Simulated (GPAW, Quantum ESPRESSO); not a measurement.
# S K-edge XANES of TiS2 (P-3m1), part 2 of 2

Aim: the S K edge of TiS2 (P-3m1) by two routes, a Lanczos recursion (XSpectra) and a sum over empty bands (GPAW), to see which features are robust.

Quantum ESPRESSO 7.5 and GPAW 26.7.0; core-hole supercells, plane-wave PAW LDA.

So far. Step 8 (Spectrum with XCH, S atom 2 (Quantum ESPRESSO)): The total-energy difference is 2473.22 eV. One term is added: -16.82 eV, since the hole is spin-paired here and a spin-polarised one costs that much less in the free atom (computed apart). The photon energy is then 2456.39 eV. The functional leaves an error in such absolute values: in the free atom LDA prices this hole 9.1 eV below PBE (computed apart), and PBE is itself good to a few eV.

The database entry behind the starting cell is an old determination (1949), so it need not match the best structure at ambient conditions.

### 11. Spectrum without a core hole, S atom 2 (GPAW)

This cheap baseline ignores the attraction of the hole: it shows the absorber's empty states as they are in the ground state. The data set with a hole of occupation 0 only carries the core orbital.

File xas.py:

```python
import numpy as np
from ase import Atoms
from ase.parallel import parprint, paropen
from gpaw import GPAW, PW, FermiDirac, Mixer, MixerDif, setup_paths
from gpaw.test import gen
setup_paths.insert(0, '.')
gen('S', name='nch1s', xcname='LDA', corehole=(1, 0, 0), write_xml=True)
from gpaw.mpi import world
world.barrier()

atoms = Atoms('TiS2',
    cell=[[3.412, 0, 0],
     [-1.706, 2.95487868, 0],
     [0, 0, 5.695]],
    scaled_positions=[[0, 0, 0],
     [0.66666667, 0.33333333, 0.75],
     [0.33333333, 0.66666667, 0.25]],
    pbc=True)
atoms.calc = calc = GPAW(legacy_gpaw=True, mode=PW(500, force_complex_dtype=True), xc='LDA', setups={1: 'nch1s'},
    kpts={'size': (11, 11, 6), 'gamma': True}, occupations=FermiDirac(0.1),
    charge=0, mixer=Mixer(0.1, 5, 50), maxiter=150,
    convergence={'density': 0.0001, 'eigenstates': 1e-6}, txt='scf.txt')
energy = atoms.get_potential_energy() + calc.get_reference_energy()
ef = calc.get_fermi_level()
out = dict(energy=energy, fermi=ef, forces=atoms.get_forces().tolist())
parprint(f'all-electron energy {energy:.4f} eV, Fermi level {ef:.4f} eV')
ev = np.array([[calc.get_eigenvalues(k, s) for k in range(len(calc.get_ibz_k_points()))] for s in range(calc.get_number_of_spins())])
out['homo'], out['lumo'], out['counts'] = ev[ev < ef].max(), ev[ev > ef].min(), sorted(set((ev < ef).sum((0, 2)).tolist()))
out['filled'] = (ev[:, 0] < ef).sum(1).tolist()

from ase.units import Ha
from gpaw.xas import dipole_matrix_elements
nb = int(calc.get_number_of_electrons() / 2) + 42
top = nb
nscf = calc.fixed_density(kpts={'size': (8, 8, 5), 'gamma': True},
    convergence={'eigenstates': 1.0}, txt='nscf.txt')
nscf.diagonalize_full_hamiltonian(nbands=nb)
cell = atoms.cell.array
ops = [cell.T @ U.T @ np.linalg.inv(cell.T) for U in nscf.wfs.kd.symmetry.op_scc]
E = np.arange(-25, 34, 0.1)
fwhm = np.interp(E, [4, 25], [0.9, 3.5])
Y, X, zero, highest = 0, 0, 1e9, 1e9
for spin in range(nscf.get_number_of_spins()):
    wfs = nscf.wfs
    A = dipole_matrix_elements(wfs.setups[1])
    eps = np.zeros((wfs.kd.nibzkpts, nb))
    d = np.zeros((3, A.shape[1], wfs.kd.nibzkpts, nb), complex)
    for kpt in wfs.kpt_u:
        if kpt.s == spin and 1 in kpt.P_ani:
            eps[kpt.k] = kpt.eps_n * Ha
            d[:, :, kpt.k] = (kpt.weight * wfs.nspins / 2) ** 0.5 * np.inner(A, kpt.P_ani[1])
    world.sum(eps)
    world.sum(d)
    T = np.einsum('amkn,bmkn->abkn', d, d.conj()).real
    T = sum(np.einsum('ai,ijkn,bj->abkn', R, T, R) for R in ops) / len(ops)
    empty = eps > ef
    zero, highest = min(zero, eps[empty].min()), min(highest, eps[:, top - 1].min())
    lines = [(eps, T, empty)] if spin == 0 else lines + [(eps, T, empty)]
for eps, T, empty in lines:
    f = np.einsum('aakn->akn', T).reshape(3, -1)
    x = eps.ravel() - zero
    w = np.interp(x, E, fwhm) / 2.35482
    g = np.exp(-0.5 * ((E[:, None] - x) / w) ** 2) / (w * (2 * np.pi) ** 0.5)
    Y = Y + (f * empty.ravel()) @ g.T
    X = X + (f * ~empty.ravel()) @ g.T
out.update(E=E.round(2).tolist(), xas=Y.tolist(), xes=X.tolist(), zero=zero, valid=highest - zero, nk=len(eps), nb=nb)
for i in range(0, len(E), 10):
    parprint(f'{E[i]:7.2f}', *(f'{v:10.3e}' for v in Y[:, i]))
import json
with paropen('out.json', 'w') as f:
    json.dump(out, f)
```

Command:

```
$ OMP_NUM_THREADS=1 mpirun -n 4 gpaw python xas.py
```

The S K spectrum, S atom 2, no core hole (energy from the lowest empty level; intensity scaled to a mean of 1 over the first 20 eV; polarised curves are means over the symmetry-equivalent atoms):

```
E (eV)  isotropic  ε ⊥ c  ε ∥ c
  -2.0       0.00   0.00   0.00
  -1.4       0.00   0.00   0.00
  -0.8       0.03   0.02   0.05
  -0.2       0.36   0.25   0.57
   0.4       0.85   0.65   1.25
   1.0       1.27   1.30   1.21
   1.6       1.65   1.77   1.39
   2.2       0.83   0.82   0.84
   2.8       1.19   1.44   0.68
   3.4       2.63   3.02   1.86
   4.0       1.69   1.49   2.08
   4.6       0.30   0.17   0.55
   5.2       0.02   0.01   0.05
   5.8       0.07   0.05   0.11
   6.4       0.22   0.18   0.30
   7.0       0.47   0.43   0.57
   7.6       0.74   0.69   0.83
   8.2       0.95   0.93   1.00
   8.8       1.17   1.16   1.19
   9.4       1.35   1.34   1.37
  10.0       1.43   1.44   1.42
  10.6       1.47   1.50   1.42
  11.2       1.52   1.55   1.45
  11.8       1.48   1.50   1.44
  12.4       1.30   1.30   1.29
  13.0       1.08   1.11   1.04
  13.6       0.94   0.99   0.84
  14.2       0.85   0.91   0.73
  14.8       0.77   0.81   0.68
  15.4       0.72   0.73   0.69
  16.0       0.72   0.72   0.73
  16.6       0.78   0.78   0.79
  17.2       0.86   0.85   0.86
  17.8       0.90   0.89   0.93
  18.4       0.92   0.90   0.98
  19.0       0.94   0.89   1.02
  19.6       0.97   0.92   1.06
  20.2       1.02   0.99   1.09
  20.8       1.08   1.07   1.11
  21.4       1.13   1.14   1.10
  22.0       1.14   1.17   1.07
  22.6       1.10   1.14   1.02
  23.2       1.03   1.06   0.95
  23.8       0.93   0.95   0.89
  24.4       0.83   0.84   0.83
  25.0       0.76   0.76   0.78
  25.6       0.73   0.72   0.74
  26.2       0.72   0.73   0.71
  26.8       0.73   0.75   0.69
  27.4       0.73   0.76   0.68
  28.0       0.73   0.76   0.68
  28.6       0.72   0.74   0.67
  29.2       0.70   0.72   0.67
  29.8       0.69   0.70   0.67
  30.4       0.69   0.70   0.68
  31.0       0.70   0.70   0.71
  31.6       0.72   0.71   0.75
```

Main maxima below 24 eV (height): 1.5 eV (1.65), 3.5 eV (2.65), 11.3 eV (1.52) and 21.8 eV (1.14). 

The same matrix elements for filled bands give the S K emission of S atom 2 (ground-state approximation; energy from the lowest empty level, largest value 1):

```
E (eV)  emission
-24.00      0.00
-23.25      0.00
-22.50      0.00
-21.75      0.00
-21.00      0.00
-20.25      0.00
-19.50      0.00
-18.75      0.00
-18.00      0.00
-17.25      0.00
-16.50      0.00
-15.75      0.00
-15.00      0.00
-14.25      0.00
-13.50      0.00
-12.75      0.00
-12.00      0.01
-11.25      0.00
-10.50      0.00
 -9.75      0.00
 -9.00      0.00
 -8.25      0.00
 -7.50      0.00
 -6.75      0.00
 -6.00      0.01
 -5.25      0.15
 -4.50      0.49
 -3.75      0.51
 -3.00      0.80
 -2.25      0.91
 -1.50      0.73
 -0.75      0.39
  0.00      0.06
  0.75      0.00
  1.50      0.00
  2.25      0.00
  3.00      0.00
```

Emission maxima: -2.6 eV (1.00).

### 12. Reference energy of the supercell (GPAW)

Total energies of two programs can't be mixed, so the cell and mesh of GPAW's hole run get a reference energy of their own.

File scf.py:

```python
import numpy as np
from ase import Atoms
from ase.parallel import parprint, paropen
from gpaw import GPAW, PW, FermiDirac, Mixer, MixerDif, setup_paths
from gpaw.test import gen
setup_paths.insert(0, '.')
gen('S', name='nch1s', xcname='LDA', corehole=(1, 0, 0), write_xml=True)
from gpaw.mpi import world
world.barrier()

atoms = Atoms('Ti3S6',
    cell=[[0, -5.90975736, 0],
     [5.118, -2.95487868, 0],
     [-1.706, 2.95487868, 5.695]],
    scaled_positions=[[0, 0, 0],
     [0.33333333, 0.33333333, 0],
     [0.66666667, 0.66666667, 0],
     [0.91666667, 0.58333333, 0.75],
     [0.25, 0.91666667, 0.75],
     [0.58333333, 0.25, 0.75],
     [0.75, 0.08333333, 0.25],
     [0.08333333, 0.41666667, 0.25],
     [0.41666667, 0.75, 0.25]],
    pbc=True)
atoms.calc = calc = GPAW(legacy_gpaw=True, mode=PW(500, force_complex_dtype=True), xc='LDA', setups={3: 'nch1s'},
    kpts={'size': (4, 4, 4), 'gamma': True}, occupations=FermiDirac(0.1),
    charge=0, mixer=Mixer(0.1, 5, 50), maxiter=150,
    convergence={'density': 0.0001, 'eigenstates': 1e-6}, txt='scf.txt')
energy = atoms.get_potential_energy() + calc.get_reference_energy()
ef = calc.get_fermi_level()
out = dict(energy=energy, fermi=ef, forces=atoms.get_forces().tolist())
parprint(f'all-electron energy {energy:.4f} eV, Fermi level {ef:.4f} eV')
ev = np.array([[calc.get_eigenvalues(k, s) for k in range(len(calc.get_ibz_k_points()))] for s in range(calc.get_number_of_spins())])
out['homo'], out['lumo'], out['counts'] = ev[ev < ef].max(), ev[ev > ef].min(), sorted(set((ev < ef).sum((0, 2)).tolist()))
out['filled'] = (ev[:, 0] < ef).sum(1).tolist()
import json
with paropen('out.json', 'w') as f:
    json.dump(out, f)
```

Command:

```
$ OMP_NUM_THREADS=1 mpirun -n 4 gpaw python scf.py
```

Reference energy: -134531.803 eV with the cores included.

### 13. Spectrum with XCH, S atom 2 (GPAW)

The holes are 5.9 Å apart. The excited electron is kept in the cell, where it fills the lowest empty states and screens the hole. After the field has converged, empty bands are computed with the density fixed and the dipole matrix elements are summed.

xas.py, as its differences from that of step 11:

```diff
@@ -6,3 +6,3 @@
 setup_paths.insert(0, '.')
-gen('S', name='nch1s', xcname='LDA', corehole=(1, 0, 0), write_xml=True)
+gen('S', name='fch1s', xcname='LDA', corehole=(1, 0, 1), write_xml=True)
 from gpaw.mpi import world
@@ -10,13 +10,19 @@
 
-atoms = Atoms('TiS2',
-    cell=[[3.412, 0, 0],
-     [-1.706, 2.95487868, 0],
-     [0, 0, 5.695]],
+atoms = Atoms('Ti3S6',
+    cell=[[0, -5.90975736, 0],
+     [5.118, -2.95487868, 0],
+     [-1.706, 2.95487868, 5.695]],
     scaled_positions=[[0, 0, 0],
-     [0.66666667, 0.33333333, 0.75],
-     [0.33333333, 0.66666667, 0.25]],
+     [0.33333333, 0.33333333, 0],
+     [0.66666667, 0.66666667, 0],
+     [0.91666667, 0.58333333, 0.75],
+     [0.25, 0.91666667, 0.75],
+     [0.58333333, 0.25, 0.75],
+     [0.75, 0.08333333, 0.25],
+     [0.08333333, 0.41666667, 0.25],
+     [0.41666667, 0.75, 0.25]],
     pbc=True)
-atoms.calc = calc = GPAW(legacy_gpaw=True, mode=PW(500, force_complex_dtype=True), xc='LDA', setups={1: 'nch1s'},
-    kpts={'size': (11, 11, 6), 'gamma': True}, occupations=FermiDirac(0.1),
-    charge=0, mixer=Mixer(0.1, 5, 50), maxiter=150,
+atoms.calc = calc = GPAW(legacy_gpaw=True, mode=PW(500, force_complex_dtype=True), xc='LDA', setups={3: 'fch1s'},
+    kpts={'size': (4, 4, 4), 'gamma': True}, occupations=FermiDirac(0.1),
+    charge=-1, mixer=Mixer(0.1, 5, 50), maxiter=150,
     convergence={'density': 0.0001, 'eigenstates': 1e-6}, txt='scf.txt')
@@ -32,10 +38,9 @@
 from gpaw.xas import dipole_matrix_elements
-nb = int(calc.get_number_of_electrons() / 2) + 42
-top = nb
-nscf = calc.fixed_density(kpts={'size': (8, 8, 5), 'gamma': True},
-    convergence={'eigenstates': 1.0}, txt='nscf.txt')
-nscf.diagonalize_full_hamiltonian(nbands=nb)
+nb = int(calc.get_number_of_electrons() / 2) + 120
+top, nb = nb, nb + 8 + nb // 12
+nscf = calc.fixed_density(kpts={'size': (5, 5, 5), 'gamma': True}, nbands=nb,
+    convergence={'bands': top, 'eigenstates': 1e-5}, maxiter=60, txt='nscf.txt')
 cell = atoms.cell.array
 ops = [cell.T @ U.T @ np.linalg.inv(cell.T) for U in nscf.wfs.kd.symmetry.op_scc]
-E = np.arange(-25, 34, 0.1)
+E = np.arange(-6, 34, 0.1)
 fwhm = np.interp(E, [4, 25], [0.9, 3.5])
@@ -44,3 +49,3 @@
     wfs = nscf.wfs
-    A = dipole_matrix_elements(wfs.setups[1])
+    A = dipole_matrix_elements(wfs.setups[3])
     eps = np.zeros((wfs.kd.nibzkpts, nb))
@@ -48,5 +53,5 @@
     for kpt in wfs.kpt_u:
-        if kpt.s == spin and 1 in kpt.P_ani:
+        if kpt.s == spin and 3 in kpt.P_ani:
             eps[kpt.k] = kpt.eps_n * Ha
-            d[:, :, kpt.k] = (kpt.weight * wfs.nspins / 2) ** 0.5 * np.inner(A, kpt.P_ani[1])
+            d[:, :, kpt.k] = (kpt.weight * wfs.nspins / 2) ** 0.5 * np.inner(A, kpt.P_ani[3])
     world.sum(eps)
```

Command:

```
$ OMP_NUM_THREADS=1 mpirun -n 4 gpaw python xas.py
```

The S K spectrum, S atom 2, excited-electron core hole (neutral cell) (energy from the lowest empty level; intensity scaled to a mean of 1 over the first 20 eV; polarised curves are means over the symmetry-equivalent atoms):

```
E (eV)  isotropic  ε ⊥ c  ε ∥ c
  -2.0       0.00   0.00   0.00
  -1.5       0.00   0.00   0.00
  -1.0       0.00   0.00   0.00
  -0.5       0.07   0.07   0.09
   0.0       0.43   0.42   0.44
   0.5       0.97   1.07   0.76
   1.0       1.32   1.47   1.03
   1.5       1.01   1.00   1.02
   2.0       0.70   0.73   0.64
   2.5       1.75   1.96   1.34
   3.0       2.06   2.16   1.88
   3.5       0.99   0.82   1.34
   4.0       0.26   0.15   0.47
   4.5       0.03   0.02   0.06
   5.0       0.04   0.02   0.06
   5.5       0.14   0.11   0.21
   6.0       0.37   0.31   0.49
   6.5       0.66   0.58   0.82
   7.0       0.93   0.86   1.07
   7.5       1.21   1.19   1.24
   8.0       1.42   1.46   1.34
   8.5       1.54   1.59   1.44
   9.0       1.61   1.65   1.54
   9.5       1.64   1.69   1.52
  10.0       1.60   1.68   1.44
  10.5       1.53   1.59   1.41
  11.0       1.43   1.45   1.39
  11.5       1.28   1.28   1.30
  12.0       1.11   1.10   1.12
  12.5       0.96   0.97   0.94
  13.0       0.86   0.89   0.80
  13.5       0.79   0.83   0.71
  14.0       0.74   0.78   0.67
  14.5       0.72   0.75   0.68
  15.0       0.75   0.75   0.73
  15.5       0.80   0.80   0.80
  16.0       0.86   0.86   0.87
  16.5       0.92   0.91   0.94
  17.0       0.96   0.94   0.99
  17.5       0.97   0.94   1.04
  18.0       0.99   0.95   1.08
  18.5       1.02   0.97   1.11
  19.0       1.06   1.03   1.14
  19.5       1.12   1.09   1.16
  20.0       1.16   1.16   1.17
  20.5       1.18   1.20   1.15
  21.0       1.18   1.21   1.12
  21.5       1.15   1.19   1.08
  22.0       1.10   1.13   1.02
  22.5       1.03   1.06   0.96
  23.0       0.95   0.97   0.91
  23.5       0.87   0.87   0.86
  24.0       0.81   0.80   0.82
  24.5       0.77   0.75   0.79
  25.0       0.74   0.74   0.76
  25.5       0.74   0.74   0.74
  26.0       0.75   0.76   0.73
  26.5       0.76   0.78   0.72
  27.0       0.77   0.80   0.72
  27.5       0.78   0.81   0.73
  28.0       0.79   0.81   0.74
  28.5       0.79   0.81   0.75
  29.0       0.79   0.80   0.76
  29.5       0.79   0.79   0.79
  30.0       0.80   0.79   0.84
  30.5       0.82   0.79   0.90
  31.0       0.85   0.80   0.96
  31.5       0.89   0.82   1.03
  32.0       0.94   0.85   1.10
```

Main maxima below 24 eV (height): 1.1 eV (1.32), 2.8 eV (2.20), 9.4 eV (1.64) and 20.7 eV (1.18). 

The total-energy difference is 2472.76 eV. With the free-atom term of -16.82 eV for this edge, the photon energy is 2455.94 eV.

### 14. The two programs side by side

The line shapes differ (Lorentzian half width 0.4 eV up to 4 eV, rising linearly to 1.75 eV at 25 eV (not a setting of the program: the run's 0.4 eV curve was folded afterwards with a further Lorentzian above 4 eV), against Gaussian full width 0.9 eV up to 4 eV, rising linearly to 3.5 eV at 25 eV), so both get a further Gaussian of 1.5 eV full width before they are compared; the Lorentzian tails remain.

```
E (eV)  XSpectra  GPAW
 -2.00      0.09  0.00
 -1.25      0.16  0.04
 -0.50      0.34  0.24
  0.25      0.67  0.68
  1.00      0.94  1.01
  1.75      1.06  1.13
  2.50      1.25  1.40
  3.25      1.13  1.24
  4.00      0.68  0.55
  4.75      0.42  0.17
  5.50      0.47  0.23
  6.25      0.69  0.54
  7.00      0.97  0.92
  7.75      1.21  1.27
  8.50      1.37  1.49
  9.25      1.44  1.59
 10.00      1.43  1.57
 10.75      1.35  1.46
 11.50      1.22  1.27
 12.25      1.07  1.05
 13.00      0.96  0.88
 13.75      0.88  0.78
 14.50      0.86  0.75
 15.25      0.87  0.79
 16.00      0.91  0.86
 16.75      0.95  0.93
 17.50      0.97  0.97
 18.25      1.00  1.01
 19.00      1.03  1.07
 19.75      1.06  1.13
 20.50      1.07  1.16
 21.25      1.05  1.15
 22.00      1.01  1.08
 22.75      0.94  0.98
 23.50      0.87  0.88
 24.25      0.82  0.80
 25.00      0.80  0.76
 25.75      0.79  0.75
 26.50      0.80  0.76
 27.25      0.80  0.78
 28.00      0.81  0.78
 28.75      0.82  0.79
 29.50      0.83  0.80
 30.25      0.85  0.82
 31.00      0.89  0.86
 31.75      0.93  0.92
```

```
                                                                          XSpectra        GPAW
                                                k mesh of the spectrum       6×6×6       5×5×5
                                                           cutoff (eV)         707         500
highest intensity below 16 eV after the common broadening, eV (height)  9.5 (1.44)  9.5 (1.59)
                                    zero, corrected photon energy (eV)      2456.4      2455.9
                                    core time, hole field and spectrum      33 min           -
```

### 15. With and without the hole

XSpectra's curves. Both curves are counted from their own zero, so only the shift of weight within the empty states shows.

```
E (eV)  no hole   XCH
  -2.0     0.07  0.06
  -1.0     0.13  0.12
   0.0     0.50  0.49
   1.0     1.11  1.10
   2.0     1.08  0.80
   3.0     1.65  1.58
   4.0     1.30  0.45
   5.0     0.31  0.23
   6.0     0.28  0.45
   7.0     0.57  0.93
   8.0     0.91  1.32
   9.0     1.25  1.54
  10.0     1.35  1.59
  11.0     1.45  1.53
  12.0     1.52  1.10
  13.0     1.15  0.93
  14.0     0.91  0.78
  15.0     0.80  0.78
  16.0     0.77  0.92
  17.0     0.87  1.04
  18.0     1.04  0.95
  19.0     0.90  1.07
  20.0     1.05  1.27
  21.0     1.25  1.28
  22.0     1.20  1.22
  23.0     1.25  1.01
  24.0     0.83  0.73
  25.0     0.83  0.78
  26.0     0.71  0.79
  27.0     0.75  0.84
  28.0     0.85  0.85
  29.0     0.76  0.81
  30.0     0.69  0.80
  31.0     0.72  0.86
  32.0     0.81  1.04
```

With each curve scaled to its own mean, the area from −2 to 6 eV with the hole is 5.0 against 6.2, and the centre of weight from −1 to 20 eV moves by +0.4 eV (first and strongest maxima below 20 eV: 1.5 eV (1.40), 3.3 eV (2.07) and 11.6 eV (1.64) without the hole, 1.1 eV (1.12), 2.8 eV (1.74), 9.8 eV (1.63) and 11.0 eV (1.53) with it): the near-edge weight falls against the higher-lying part.

### 16. Summary of results

* absorber and edge: S K, atom 2 of the ground-state input (counted from 1)
* surroundings: 3 Ti at 2.43 Å (pyramidal, site symmetry 3m)
* highest intensity below 16 eV (XSpectra, narrow line): 2.8 eV above the zero, height 1.74
* photon energy of the zero, with the added terms: 2456.4 eV (raw 2473.2 eV; LDA puts this hole about 9 eV below PBE, itself good to a few eV)

In words: The two programs agree on the overall shape: 13 % r.m.s. remains over the first 14 eV after a relative shift of 0.0 eV, and their photon-energy zeros differ by 0.5 eV. What differs may come from the PAW partial waves, meshes, cutoffs and line shapes. In XSpectra the S K edge of atom 2, with 3 Ti at 2.43 Å (pyramidal, site symmetry 3m), has its highest intensity of the first 16 eV at 2.8 eV above the zero, near 2459 eV in photon energy (LDA puts this hole about 9 eV below PBE, itself good to a few eV), 1.7 times the mean level of the first 20 eV (Lorentzian half width 0.4 eV). In XSpectra: With each curve scaled to its own mean, the area from −2 to 6 eV with the hole is 5.0 against 6.2, and the centre of weight from −1 to 20 eV moves by +0.4 eV (first and strongest maxima below 20 eV: 1.5 eV (1.40), 3.3 eV (2.07) and 11.6 eV (1.64) without the hole, 1.1 eV (1.12), 2.8 eV (1.74), 9.8 eV (1.63) and 11.0 eV (1.53) with it): the near-edge weight falls against the higher-lying part. In GPAW: With each curve scaled to its own mean, the area from −2 to 6 eV with the hole is 5.0 against 6.5, and the centre of weight from −1 to 20 eV moves by +0.4 eV (first and strongest maxima below 20 eV: 1.5 eV (1.65), 3.5 eV (2.65) and 11.3 eV (1.52) without the hole, 1.1 eV (1.32), 2.8 eV (2.20) and 9.4 eV (1.64) with it): the near-edge weight falls against the higher-lying part. In XSpectra, at the S K edge of atom 2 polarisation matters most near 2.7 eV, where the curves differ by 0.4 on this scale. 3 further runs of this session are left out of this account as redundant. The unit cell's mesh shows no gap over 0.35 eV. That is right for a metallic compound; for a small-gap or correlated insulator it would be the fault of the functional or of the assumed magnetic order, and the hole would be screened too well. The holes are only 5.9 Å apart, so the shape is probably not converged with cell size; no larger cell was run here. Lifetime broadening is put in by hand, and intensities beyond about 20 eV depend on it and on the partial waves. The structure is a published determination, not relaxed.

[Logs are printed without paths, hosts, clocks, repeated set-up lines and the standing remarks that a program may print on its own settings, such as how far it seeks lower states.]

[Hosts, paths, dates, database ids (printed as entryN), source tags and the programs' standing remarks are cut or masked in the printed files.]

[Lists of maxima count a maximum above −3 eV only where it reaches 4 % of the highest in the window and stands out from its surroundings by 2 % of it (1.5 % where it reaches 55 %); shoulders and weaker maxima are passed over, and of the rest the first, up to two pre-edge ones and the few strongest are named.]
